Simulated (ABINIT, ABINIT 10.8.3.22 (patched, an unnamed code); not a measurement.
# A GW run on MgS (Niningerite) in ABINIT, with inputs changed

A base run on MgS (Niningerite), then changed inputs.

Main program and level: ABINIT 10.8.3.22 (patched build); LDA and many-body steps on it, plane waves.

Report form: the programs' logs are mostly left out.

### Step 1. Set-up

The structure is cubic, space group Fm-3m (No. 225). Conventional cell: a = 5.203 Å, b = 5.203 Å, c = 5.203 Å, α = 90.00°, β = 90.00°, γ = 90.00°. Nearest to Mg lie 6 S at 2.60 Å. S has 6 Mg at 2.60 Å nearest. Farther neighbours and most contacts between anions are not listed.

As a file:

```cif
data_structure
_symmetry_space_group_name_H-M 'P 1'
_symmetry_Int_Tables_number 1
_cell_length_a 3.6793
_cell_length_b 3.6793
_cell_length_c 3.6793
_cell_angle_alpha 60.000
_cell_angle_beta 60.000
_cell_angle_gamma 60.000
_cell_volume 35.22
loop_
_atom_site_label
_atom_site_type_symbol
_atom_site_fract_x
_atom_site_fract_y
_atom_site_fract_z
_atom_site_occupancy
Mg1 Mg 0.00000 0.00000 0.00000 1
S2 S 0.50000 0.50000 0.50000 1
```

The cell and positions come from the Crystallography Open Database and are kept as given unless a step says otherwise.

### Step 2. Screening, 4×4×4 mesh, 50 bands, screening to 141.5 eV

This step: ABINIT 10.8.3.22 (patched build); RPA screening on LDA, plane waves, norm-conserving pseudopotentials.

The RPA dielectric matrix is built and inverted for each q.

run.abi

```
acell 3*1.0 Angstrom
rprim 
  0.000000000000 2.601650000000 2.601650000000
  2.601650000000 0.000000000000 2.601650000000
  2.601650000000 2.601650000000 0.000000000000
ntypat 2
znucl 12 16
natom 2
typat 1 2
xred 
  0.000000000000 0.000000000000 0.000000000000
  0.500000000000 0.500000000000 0.500000000000
pp_dirpath "pseudos"
pseudos "Mg.upf, S.upf"
ecut 38
ngkpt 4 4 4
nshiftk 1
shiftk 0 0 0
kptopt 1
chksymbreak 0
istwfk *1
occopt 1
irdwfk 1
optdriver 3
nband 50
ecuteps 5.2
inclvkb 2
awtr 1
symchi 1
indata_prefix "in"
outdata_prefix "out"
tmpdata_prefix "tmp"
```

The run is started by

```sh
> abinit run.abi > log
```

Wall time 15 s (1 MPI rank of Arm Neoverse V2, shared host); peak memory 0.21 GiB.

This step gave:

```yaml
eps_infinity_with_local_fields_on_this_mesh_along_the_program_s_q_direction: 6.525
the_same_without_local_fields: 7.516
plasma_frequency: 25.03 eV
plane_waves_in_the_screening_matrix: 137
```

Local fields lower ε∞ by 13 %. On a Γ-centred mesh this coarse the value itself is usually too large, while a short band sum pulls it down.

### Step 3. Base

The self-energy is evaluated for the states that the input lists, and the levels follow from it, in one-shot runs by the linearised quasiparticle equation.

This step: G0W0 on LDA, plane waves, norm-conserving pseudopotentials.

Edit run.abi of step 2 so:

```diff
@@ -23,8 +23,17 @@
 irdwfk 1
-optdriver 3
+optdriver 4
 nband 50
+gwcalctyp 0
+ecutsigx 38
+symsigma 1
+nkptgw 2
+kptgw 
+  0.0000000000 0.0000000000 0.0000000000
+  0.5000000000 0.5000000000 0.0000000000
+bdgw 
+  6 12
+  7 10
 ecuteps 5.2
-inclvkb 2
-awtr 1
-symchi 1
+irdscr 1
+ppmodel 1
 indata_prefix "in"
```

The run is started by

```sh
> abinit run.abi > log
```

Wall time 6.5 s (1 MPI rank); peak memory 0.22 GiB.

This step gave:

* G0W0 gap on the points computed: 4.302 eV
* starting gap on the mesh: 2.559 eV
* k of the valence top: 0, 0, 0
* k of the conduction bottom: 0.5, 0.5, 0
* Z at the valence top: 0.783
* Z at the conduction bottom: 0.817
* least direct G0W0 gap on the computed points: 5.109 eV

The gap on the mesh goes from 2.56 eV to 4.30 eV, a correction of +1.74 eV.

### Step 4. Fewer bands in the self-energy

Edit run.abi of step 3 so:

```diff
@@ -24,3 +24,3 @@
 optdriver 4
-nband 50
+nband 28
 gwcalctyp 0
```

The run is started by

```sh
> abinit run.abi > log
```

Elapsed: 4.5 s, on 1 MPI rank; peak memory 0.18 GiB.

This step gave:

| Property | Result |
| --- | --- |
| G0W0 gap on the points computed | 4.24 eV |
| starting gap on the mesh | 2.559 eV |
| k of the valence top | 0, 0, 0 |
| k of the conduction bottom | 0.5, 0.5, 0 |
| Z at the valence top | 0.786 |
| Z at the conduction bottom | 0.82 |
| least direct G0W0 gap on the computed points | 5.094 eV |

### Step 5. Contour deformation on a plasmon-pole file

Edit run.abi of step 4 so:

```diff
@@ -24,4 +24,4 @@
 optdriver 4
-nband 28
-gwcalctyp 0
+nband 50
+gwcalctyp 2
 ecutsigx 38
@@ -37,3 +37,2 @@
 irdscr 1
-ppmodel 1
 indata_prefix "in"
```

The run is started by

```sh
> abinit run.abi > log
```

The job ended after 2 s (1 MPI rank; peak memory 0.19 GiB).

The run stopped with an error after 2 s.

The fault put into this input: contour deformation on a plasmon-pole file.

### Step 6. Side by side

Times are wall times on 1 MPI rank of Arm Neoverse V2, shared host, good to a factor of about two. A run's time includes the screening step that it read.

| run | mesh | bands | screening cutoff (eV) | DFT gap (eV) | gap on the mesh (eV) | direct (eV) | ε∞ used | time |
| --- | --- | --- | --- | --- | --- | --- | --- | --- |
| base | 4×4×4 | 50 | 141.5 | 2.559 | 4.302 | 5.109 | 6.53 | 22 s |
| fewer bands in the self-energy | 4×4×4 | 28 | 141.5 | 2.559 | 4.240 | 5.094 | 6.53 | 20 s |

### Step 7. Results

| Quantity | Value |
| --- | --- |
| base | 4.302 eV |
| fewer bands in the self-energy | 4.240 eV |
| known limits | not at the basis limit; coarse k mesh |

**Reading.** Fewer bands in the self-energy: −0.062 eV against base (keys changed: nband). Bands and cutoff are finite, so the gap is not at the basis limit. The miss can reach some tenths of an eV and take either sign; the mesh is an error of its own. In the G0W0 runs levels were corrected at 2 k points alone, so a gap called «on the mesh» is the least over those, and an edge elsewhere would be missed. The 4×4×4 mesh is coarse for this cell, which bears on the long-range parts of exchange and screening.

[Paths, hosts, dates, memory and timing lines, banners, echoed tables and standing remarks are left out of the program output.]

[Logs are printed without paths, hosts, clocks, repeated set-up lines and the standing remarks that a program may print on its own settings, such as how far it seeks lower states.]

[Runs of the session that timed out or met a known fault of the program may be left out.]

[Hosts, paths, dates, database ids (printed as entryN), source tags and the programs' standing remarks are cut or masked in the printed files.]

[G0W0 gaps are taken among the corrected bands and points alone; a level outside them can change the order at an edge.]

[Where the unnamed code stands beside ABINIT at settings called matched, ABINIT's density can come from a denser mesh and the files from another edition; pairs whose starting gaps differed by over 0.03 eV were left out, so agreement reads better than it is.]
